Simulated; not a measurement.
# Charge state −1 of Mo_Si in Si3N4 (P6_3/m), part 2 of 2

One charge state (−1) of a substitutional impurity in Si3N4 (P6_3/m), run in a cell of 126 host atoms with 1 Si taken out and 1 Mo put in.

Plane-wave PAW DFT, PBEsol; relaxation and single points of a defect supercell at fixed charge in a uniform background.

So far: The structure; Geometry, PBEsol.

### 3. Single point on the relaxed structure

Level of this step: plane-wave PAW DFT, PBEsol; single point of a charged defect supercell on the structure relaxed with PBEsol; PAW set soft_1.

Defect states can disperse in a cell of this size, so the energy is taken again at a 2×2×2 shifted mesh, on the relaxed structure. This run also reports how far each state near the gap is spread, and the spin density at the nuclei.

The sampling is now a 2×2×2 shifted mesh.

Contents of qm1_M3.point/input.yaml:

```yaml
crystal:
  checkpoint: "../qm1_M3.relax.run"
  host: checkpoint
total_charge: -1
basis:
  ecutwfc: 420
  xc_grid: 2
hamiltonian:
  xc: pbesol
  pseudopotentials: { kind: paw, paw: { folder: soft_1 }, xc_functional: pbe }
kpoints:
  mp_grid: { grid: [2, 2, 2], shift: [0.5, 0.5, 0.5] }
magnetization:
  spin_polarized: true
  initial_magnetization: 3
  spin_locking: { lock_magnetization: hard }
scf:
  occupations: { method: fermi_dirac, width: 0.01 }
  max_iter: 80
output:
  forces: true
  eigenvalues: true
  charged_corrections:
    epsilon: [4.29, 4.29, 4.37]
    static_epsilon: [8.29, 8.29, 8.25]
    defect_position: [0.352834, 0.473222, 0.583333]
  eigenstates: { localisation: true }
  populations: true
  efg: {}
  band_densities: [{ bands: [v1, v1] }, { bands: [c1, c1] }]
  write_density: true
  write_potential: true
  volumetric_format: npy
checkpoint:
  read: "../qm1_M3.relax.run"
  write: "../qm1_M3.point.run"
  compress: false
  write_wavefunctions: false
  write_every: 100000
```

Command:

```sh
> dft run input.yaml --threads 4 --pin off --max-ram 15073MiB --backend cpu --events-out ev --progress --plain --runs-dir out
```

Numbers of over 12 decimals in the logs are rounded to 6 here.

What it wrote:

```text
[...]
crystal.checkpoint: the structure is that of <dir>, a `relax` run, at its step 9: its result, under pbesol at a charge of -1 e; 126 atoms read, 1 with a starting moment; crystal.structure_sha256 for this input is
Mo: output.efg is read without spin–orbit coupling, which moves field gradients at and beside such atoms by some per cent and up to a factor of two; PAW files take it under magnetization.noncollinear and magnetization.spin_orbit
[...]
Crystal: 126 atoms, lattice volume = 1318.628 Å³
Basis set: ecut = 420 eV, 25805 PW (Γ), exchange–correlation on 180×180×120 points (8 copies of the dense FFT grid, shifted against one another)
Bands: 421, of which v1, the nominal top of the filled ones, is band 294 counted from 1 (293 counted from 0)
Symmetry: 1 space group operations
[...]
k-points: 4 of 8 (time reversal used)
[...]
Stability of the state it starts from, as read at its close in the collinear treatment: not read negative (Ritz values of 1 − χ₀K, real part plus size of imaginary part, from 1.0 to 1.2, by its mixing steps under no symmetry); [...]
Starting moments: Σ|m| = 3 μB on 1 of 126 sites; this step starts from the density that it was given
[...]
iter 1 solved again at ethr=1.28e-7 eV; its pass at ethr=3.10e-3 eV (dr2=7.52e-4 eV) is discarded
[...]
SCF iter   5: F=-65224.253891 eV  HF=-65224.253891 eV  |F-HF|=1.29e-8  |Δ(HF+E_count)|=   3.05e-8  Δρ=6.69e-7 (↑6.69e-7 ↓6.31e-7)  dr2=2.61e-8  dr2_m=5.86e-10  M=3.000 μB ∫|m|=3.109 μB  ethr=1.70e-11  ⟨swp⟩=15.9  Hψ=20421  notcnv=0
SCF 1 converged in 5 iterations: F = -65224.253891 eV  dr2 = 2.61e-8
[...]
SCF converged after 5 iterations
Magnetization: 3.0000 μB (295.0000 up, 292.0000 down)
Absolute magnetization: 3.1112 μB (∫|ρ↑−ρ↓|, with the PAW one-centre terms)
[...]
Per-site moments (μB) at R_I (Å): [(0.000103527, 0.712023), (0.010602, 0.684602), (6.35107558325282e-5, 0.710678), [... 123 left out ...]
Free energy (F): -65224.253891 eV
[...]
Internal energy: -65224.253891 eV  (E = F + TS)
E sigma→0 (E₀):  -65224.253891 eV
Fermi energy:    11.446832 (↑ 11.649520, ↓ 9.811460) eV
[...]
--- Forces (eV/Å), atoms counted from 1 ---
  atom   1  Si     0.00035624    -0.00119066     0.00136571
  atom   2  Si    -0.00058461     0.00505654     0.01178802
  [... 41 atoms left out ...]
  atom  44  Mo     0.00993541    -0.00698070    -0.00532864
  [... 4 atoms left out ...]
  atom  49  Si    -0.00097120    -0.00190893     0.00711879
  [... 12 atoms left out ...]
  atom  62  N     -0.01127144     0.00594867    -0.00113939
  [... 4 atoms left out ...]
  atom  67  N      0.00467280     0.00217389    -0.00294833
  [... 3 atoms left out ...]
  atom  71  N     -0.00244656    -0.00994754    -0.00871653
  [... 11 atoms left out ...]
  atom  83  N     -0.00034335    -0.00691964     0.00441173
  [... 2 atoms left out ...]
  atom  86  Si    -0.00014061    -0.00205890    -0.00733228
  [... 4 atoms left out ...]
  atom  91  Si     0.00019877    -0.00293737    -0.00239411
  [... 21 atoms left out ...]
  atom 113  N     -0.00671095    -0.00646189     0.00407806
  [... 13 atoms left out ...]
  max |Σ_I F_I| component: 4.11e-5 eV/Å
--- PAW observables at the nuclei: V_zz in 10²¹ V/m², potentials from the cell's mean, atoms counted from 1 ---
  [... 2 lines on atoms farther from the defect left out ...]
  atom   2  Si V_zz =    -1.794047   η = 0.9817   by run symmetry: allowed
            electrostatic potential = -1360.638661 V   contact ρ = 12820.303407 e/Å³   contact ρ_s (e/Å³): all electrons +0.257556, valence +0.275891
  [... 82 lines on atoms farther from the defect left out ...]
  atom  44  Mo V_zz =   -20.920524   η = 0.5539   by run symmetry: allowed
[...]
atom  49  Si V_zz =    -1.939447   η = 0.6892   by run symmetry: allowed
[...]
atom  62  N  V_zz =    -3.291774   η = 0.4829   by run symmetry: allowed
[...]
atom  67  N  V_zz =    -2.941495   η = 0.3789   by run symmetry: allowed
[...]
atom  71  N  V_zz =    +2.655683   η = 0.3868   by run symmetry: allowed
[...]
atom  83  N  V_zz =    -3.490674   η = 0.0007   by run symmetry: allowed
[...]
atom  86  Si V_zz =    -1.799964   η = 0.9751   by run symmetry: allowed
[...]
atom  91  Si V_zz =    -1.942572   η = 0.6882   by run symmetry: allowed
[...]
atom 113  N  V_zz =    +2.652973   η = 0.3890   by run symmetry: allowed
[...]
F Makov-Payne    = n/a  (the rows are of the electrons' constant alone; dft place-levels tells what screens the charge)
[...]
--- Band table (eV; the first three rows and the last of 8) ---
[...]
[... further k-points left out ...]
--- Löwdin populations: 126 sites ---
  site symbol       q [e]    m [muB]
     0     Si      2.6486     0.0004
     1     Si      2.6965     0.0686
  [... 41 atoms left out ...]
    43     Mo     13.0563     2.1342
  [... 4 atoms left out ...]
    48     Si      2.6618     0.0171
  [... 12 atoms left out ...]
    61      N      5.8348     0.0351
  [... 4 atoms left out ...]
    66      N      5.8308     0.0317
  [... 3 atoms left out ...]
    70      N      5.8712     0.0982
  [... 11 atoms left out ...]
    82      N      5.8822    -0.0078
  [... 2 atoms left out ...]
    85     Si      2.6967     0.0689
  [... 4 atoms left out ...]
    90     Si      2.6618     0.0169
  [... 21 atoms left out ...]
   112      N      5.8709     0.0980
  [... 13 atoms left out ...]
  spilling = 0.013990 (of n_electrons = 587.000000)
--- Band densities, each state counted as filled ---
  window                                       electrons  max residual (eV)  cut levels
  bands: [v1, v1]                    1.000000 + 1.000000             2.3e-4           0
  bands: [c1, c1]                    1.000000 + 1.000000             2.3e-4           0
```

The job ended after 8.5 min (4 threads of Intel Xeon Platinum 8259CL at 2.50GHz (Skylake/Cascade Lake), shared host; peak memory 10 GiB).

In the SCF lines HF is the Harris–Foulkes energy and dr2 the Hartree energy of the density residual, in eV; the loop may stop once dr2 is under the threshold and the program's other checks hold. Hψ counts applications of the Hamiltonian.

Under PBEsol at a 2×2×2 shifted mesh the largest force component on this structure is 0.01 eV/Å.

From eigenstates.tsv, first k-point; energies on the run's zero. The participation number counts the atoms that a state is spread over, of 126; bands count from 0.

| spin | band | energy (eV) | occupation | participation | largest share on | share |
| --- | --- | --- | --- | --- | --- | --- |
| down | 286 | 7.742 | 1.00 | 37.4 | N66 | 0.08 |
| down | 287 | 7.806 | 1.00 | 57.4 | N23 | 0.04 |
| down | 288 | 7.870 | 1.00 | 30.5 | N64 | 0.09 |
| down | 289 | 7.929 | 1.00 | 43.6 | N20 | 0.06 |
| down | 290 | 8.009 | 1.00 | 48.9 | N62 | 0.07 |
| down | 291 | 8.084 | 1.00 | 15.8 | N62 | 0.15 |
| down | 292 | 11.473 | 0.00 | 3.0 | Mo44 | 0.57 |
| down | 293 | 11.822 | 0.00 | 3.2 | Mo44 | 0.54 |
| down | 294 | 12.340 | 0.00 | 7.4 | Mo44 | 0.34 |
| down | 295 | 12.518 | 0.00 | 5.2 | Mo44 | 0.42 |
| down | 296 | 12.696 | 0.00 | 21.3 | Mo44 | 0.19 |
| up | 289 | 7.904 | 1.00 | 38.3 | N20 | 0.08 |
| up | 290 | 7.975 | 1.00 | 56.7 | N62 | 0.05 |
| up | 291 | 8.031 | 1.00 | 31.3 | N20 | 0.10 |
| up | 292 | 10.082 | 1.00 | 2.7 | Mo44 | 0.59 |
| up | 293 | 10.515 | 1.00 | 3.1 | Mo44 | 0.55 |
| up | 294 | 11.421 | 1.00 | 5.1 | Mo44 | 0.41 |
| up | 295 | 11.883 | 0.00 | 4.4 | Mo44 | 0.46 |
| up | 296 | 12.333 | 0.00 | 6.1 | Mo44 | 0.38 |
| up | 297 | 12.775 | 0.00 | 95.5 | Si3 | 0.02 |
| up | 298 | 12.876 | 0.00 | 105.9 | Si53 | 0.02 |
| up | 299 | 12.936 | 0.00 | 88.1 | Si58 | 0.03 |

Under PBEsol at the first k-point of a 2×2×2 shifted mesh, the highest filled state is spin up, spread over 5 of 126 atoms, and the lowest empty one, 0.05 eV above it, is spin down, spread over 3 of 126 atoms.

Valence electrons by atom (Löwdin), nearest atoms first, with the excess over far atoms of the same element, which can also hold differences between inequivalent host sites (the log counts sites from 0):

| atom | distance from the centre (Å) | electrons | excess |
| --- | --- | --- | --- |
| Mo44 | 0.21 | 13.056 | - |
| N67 | 1.80 | 5.831 | -0.078 |
| N62 | 2.00 | 5.835 | -0.074 |
| N71 | 2.03 | 5.871 | -0.038 |
| N113 | 2.04 | 5.871 | -0.038 |
| Si2 | 2.93 | 2.696 | 0.048 |
| N83 | 2.93 | 5.882 | -0.027 |
| Si86 | 2.94 | 2.697 | 0.048 |

The largest moments in the atoms' spheres: Mo44 1.13, N113 0.05, N71 0.05, N62 0.02, N67 0.02, N29 0.02 μB.

Contact couplings A = (2/3) μ0 ge μB gN μN ρs / (2S h), for each element's most abundant magnetic isotope:

| atom | isotope | distance from the centre (Å) | contact spin density (e/Å³) | A (MHz) |
| --- | --- | --- | --- | --- |
| Mo44 | 95Mo | 0.21 | -3.32 | 47.9 |
| Si49 | 29Si | 3.06 | 0.454 | -19.9 |
| Si91 | 29Si | 3.07 | 0.453 | -19.9 |
| Si89 | 29Si | 3.16 | 0.348 | -15.3 |
| Si47 | 29Si | 3.15 | 0.345 | -15.1 |
| Si56 | 29Si | 3.08 | 0.281 | -12.4 |
| Si86 | 29Si | 2.94 | 0.259 | -11.4 |
| Si2 | 29Si | 2.93 | 0.258 | -11.3 |
| Si52 | 29Si | 3.10 | 0.205 | -9.0 |
| Si7 | 29Si | 5.13 | 0.161 | -7.1 |

Spin density in the ab plane at fractional z = 0.583, through the centre, with atoms of Si and Mo and N within 0.45 Å of it.

Ten even steps from '0' (-0.04 e/Å³) to '9' (0.55 e/Å³), each cell a mean:
```
0000000000000000000000000000000000000
0000000000000000000000000000000000000
0000000000000000000000000000000000000
0000000000000000000000000000000000000
0000000000000000000000000000000000000
0000000000000000000000000000000000000
0000000000000000000000000000000000000
0000000000000000000000000000000000000
0000000000000000000000000000000000000
0000000000000000111100000000000000000
0000000000001113531100000000000000000
0000000110013569621000000000000000000
0000000100015984100000000000000000000
0000000100279432100000000000000000000
0000000001232010000000000000000000000
0000000000000000000000000000000000000
0000000000000110000000000000000000000
0000000000000000000000000000000000000
0000000000000000000000000000000000000
0000000000000000000000000000000000000
0000000000000000000000000000000000000
0000000000000000000000000000000000000
0000000000000000000000000000000000000
0000000000000000000000000000000000000
```
Columns run along a (13.2 Å), rows up along b (13.2 Å). Atoms in or near the plane, at fractional coordinates: Si at (0.02, 0.81), Mo at (0.37, 0.48), Si at (0.69, 0.14), Si at (0.19, 0.20), Si at (0.53, 0.88), Si at (0.86, 0.55), Si at (0.12, 0.65), Si at (0.45, 0.31), Si at (0.79, 0.98), N at (0.00, 0.67), N at (0.33, 0.31), N at (0.67, 0.00), N at (0.21, 0.46), N at (0.55, 0.12) and more.

Electrostatic potential energy in the ab plane at fractional z = 0.583, through the centre, with atoms of Si and Mo and N within 0.45 Å of it. With pseudopotentials it is smooth inside the atoms' cores, unlike the true potential.

Values in eV, 13 rows by 16 columns, each cell a mean:
```
 13  11  10  10  12  12  11  10  -3  -7 -16 -11 -18  -7  11  13
 -6  -4  10  12   8   8   9  -8 -16 -10  10   7   6  10   7   9
-16  -6  10 -14 -23  10  10  -1 -18 -12  12  12   9  -9 -31 -15
-16   2  -7  -9   7  13  13  10 -19  -1  13  12  11   3   4  -5
-21 -18 -18   5  13  13  13  11  10  11  13  13  12   9   3 -20
  5  -8   4  12  13   8  -5   4  11  12   9  10   6 -14 -20   5
 12  10   6 -20  -4 -30 -39  -2   1 -21   6  10  -1 -17 -11  10
 12  11   0 -12   0 -25  -9   6 -13  -7  12  12  11 -17 -24  10
 13  13  13  11   3 -26 -10 -16  -9  11  13  13  12   5   8  13
 10  11   1 -14 -10  -9 -14 -12   6  13  13   9   9  10  12  12
  9   6 -20 -14   6  11   8   9   5   0  -4 -18   0  12   2   0
 12   9  -5 -27   4  12  11   6 -28 -15 -20 -12   7   3 -31  -1
 13  13  -2  -8  10  13  12  11   9   8 -18 -15 -10 -15   6  13
```
Columns run along a (13.2 Å; values clipped at the 3rd and 97th percentile), rows up along b (13.2 Å). Atoms in or near the plane, at fractional coordinates: Si at (0.02, 0.81), Mo at (0.37, 0.48), Si at (0.69, 0.14), Si at (0.19, 0.20), Si at (0.53, 0.88), Si at (0.86, 0.55), Si at (0.12, 0.65), Si at (0.45, 0.31), Si at (0.79, 0.98), N at (0.00, 0.67), N at (0.33, 0.31), N at (0.67, 0.00), N at (0.21, 0.46), N at (0.55, 0.12) and more.

Valence density in the ab plane at fractional z = 0.583, through the centre, with atoms of Si and Mo and N within 0.45 Å of it. It is the smooth field of the valence electrons, not physical close to the nuclei.

Ten steps, logarithmic in the rise over the least value, from '0' (0.0 e/Å³) to '9' (6.7 e/Å³), each cell a mean:
```
0001222211111111111224678764323321000
0112211111111111122334555433333211000
2233221112332211233223432222322123332
3333211245654212333345432111112356654
2233213578863211234677642101124688764
4443235788642001236888631111235787643
7654345665310000246776421111234554345
8864334432000000234443211211112222368
7653223210000000122211111111011123578
4433332110000011222111111111122334565
2223222223322456532112333211233223432
1111123566546899732346654212233345432
1111246887669998533678763111234577642
1112357876578875335787631001135788642
1112345543356654345664210000236776421
1111122212467765334432000000134543211
1110111224688864223320000000122221111
1111122345676543333210000011221111111
2112333234443222322122222223321111233
3222332344321111122456544333321135665
2112235666421011135788753223212468875
1011357887421111246887544444223578753
0001368875311111245554346765434565421
0001355542111111122222468876433432100
```
Columns run along a (13.2 Å), rows up along b (13.2 Å). Atoms in or near the plane, at fractional coordinates: Si at (0.02, 0.81), Mo at (0.37, 0.48), Si at (0.69, 0.14), Si at (0.19, 0.20), Si at (0.53, 0.88), Si at (0.86, 0.55), Si at (0.12, 0.65), Si at (0.45, 0.31), Si at (0.79, 0.98), N at (0.00, 0.67), N at (0.33, 0.31), N at (0.67, 0.00), N at (0.21, 0.46), N at (0.55, 0.12) and more.

From the caveats of place-levels on the PBEsol run of this state at a 2×2×2 shifted mesh, each cut to its opening words:

- charge −1 (3 μB): it parts from the run at its places by a charge that spreads by about 1.9 Å along one vector (1.5 Å or more is wide), by its potential at epsilon [4.29, 4.29, [...]
- charge −1 (3 μB): flagged: stability check not made

### 4. What came out

| Property | Result |
| --- | --- |
| charge | −1 |
| total moment | 3.00 μB, locked in the input |
| energy over the lowest state of this charge, uncorrected | 0.55 eV |
| energy gained in the first finished relaxation of this state as set up | 9.45 eV, from the randomly displaced start |
| largest displacement from the ideal sites | 0.30 Å |
| neighbours of Mo44 | N 1.97, N 1.98, N 1.98, N 2.01, N 2.73, Si 2.94, Si 2.94, Si 2.94 Å |
| correction by place-levels, image charge and alignment (PBEsol) | 0.02 eV |
| move of Mo44 off its site | 0.21 Å |
| highest filled state at the first k-point | spin up, spread over 5 of 126 atoms |
| lowest empty state at the first k-point | 0.05 eV above it, spin down, spread over 3 of 126 atoms |
| largest contact hyperfine coupling | 48 MHz (95Mo, Mo44) |

At charge −1 the cell relaxes by 9.45 eV from its start (a figure that depends in part on that start) in its first finished relaxation; after the last one (PBEsol) atoms stand up to 0.30 Å from the ideal sites; at the first k-point the highest filled state is spread over 5 of 126 atoms and the lowest empty one lies 0.05 eV above it. place-levels (PBEsol) holds charge −1 at 1 μB (lowest) and 3 μB (0.53 eV over the lowest), and puts (0/−1) at 2.79 eV above the valence top, with a gap of 4.19 eV. Another run of this charge, with another spin or start, lies 0.55 eV lower under PBEsol at a 2×2×2 shifted mesh, so this is not the ground state. The energy fell by 9.449 eV from the randomly displaced start; against the sites as typed, N113 ends farthest off, by 0.30 Å, once the mean shift is taken out. Limits: the images are only 8.7 Å apart; PBEsol makes the gap too small and tends to spread out bound carriers.

[Logs are printed without paths, hosts, clocks, repeated set-up lines and the standing remarks that a program may print on its own settings, such as how far it seeks lower states.]

[Hosts, paths, dates, database ids (printed as entryN), source tags and the programs' standing remarks are cut or masked in the printed files.]

[A defect's name tells the site on which it was built; relaxed atoms can leave that site.]

[For some hosts the program warned that the k-mesh of the response run may be too coarse for force constants and the static dielectric constant; such warnings are not shown here.]
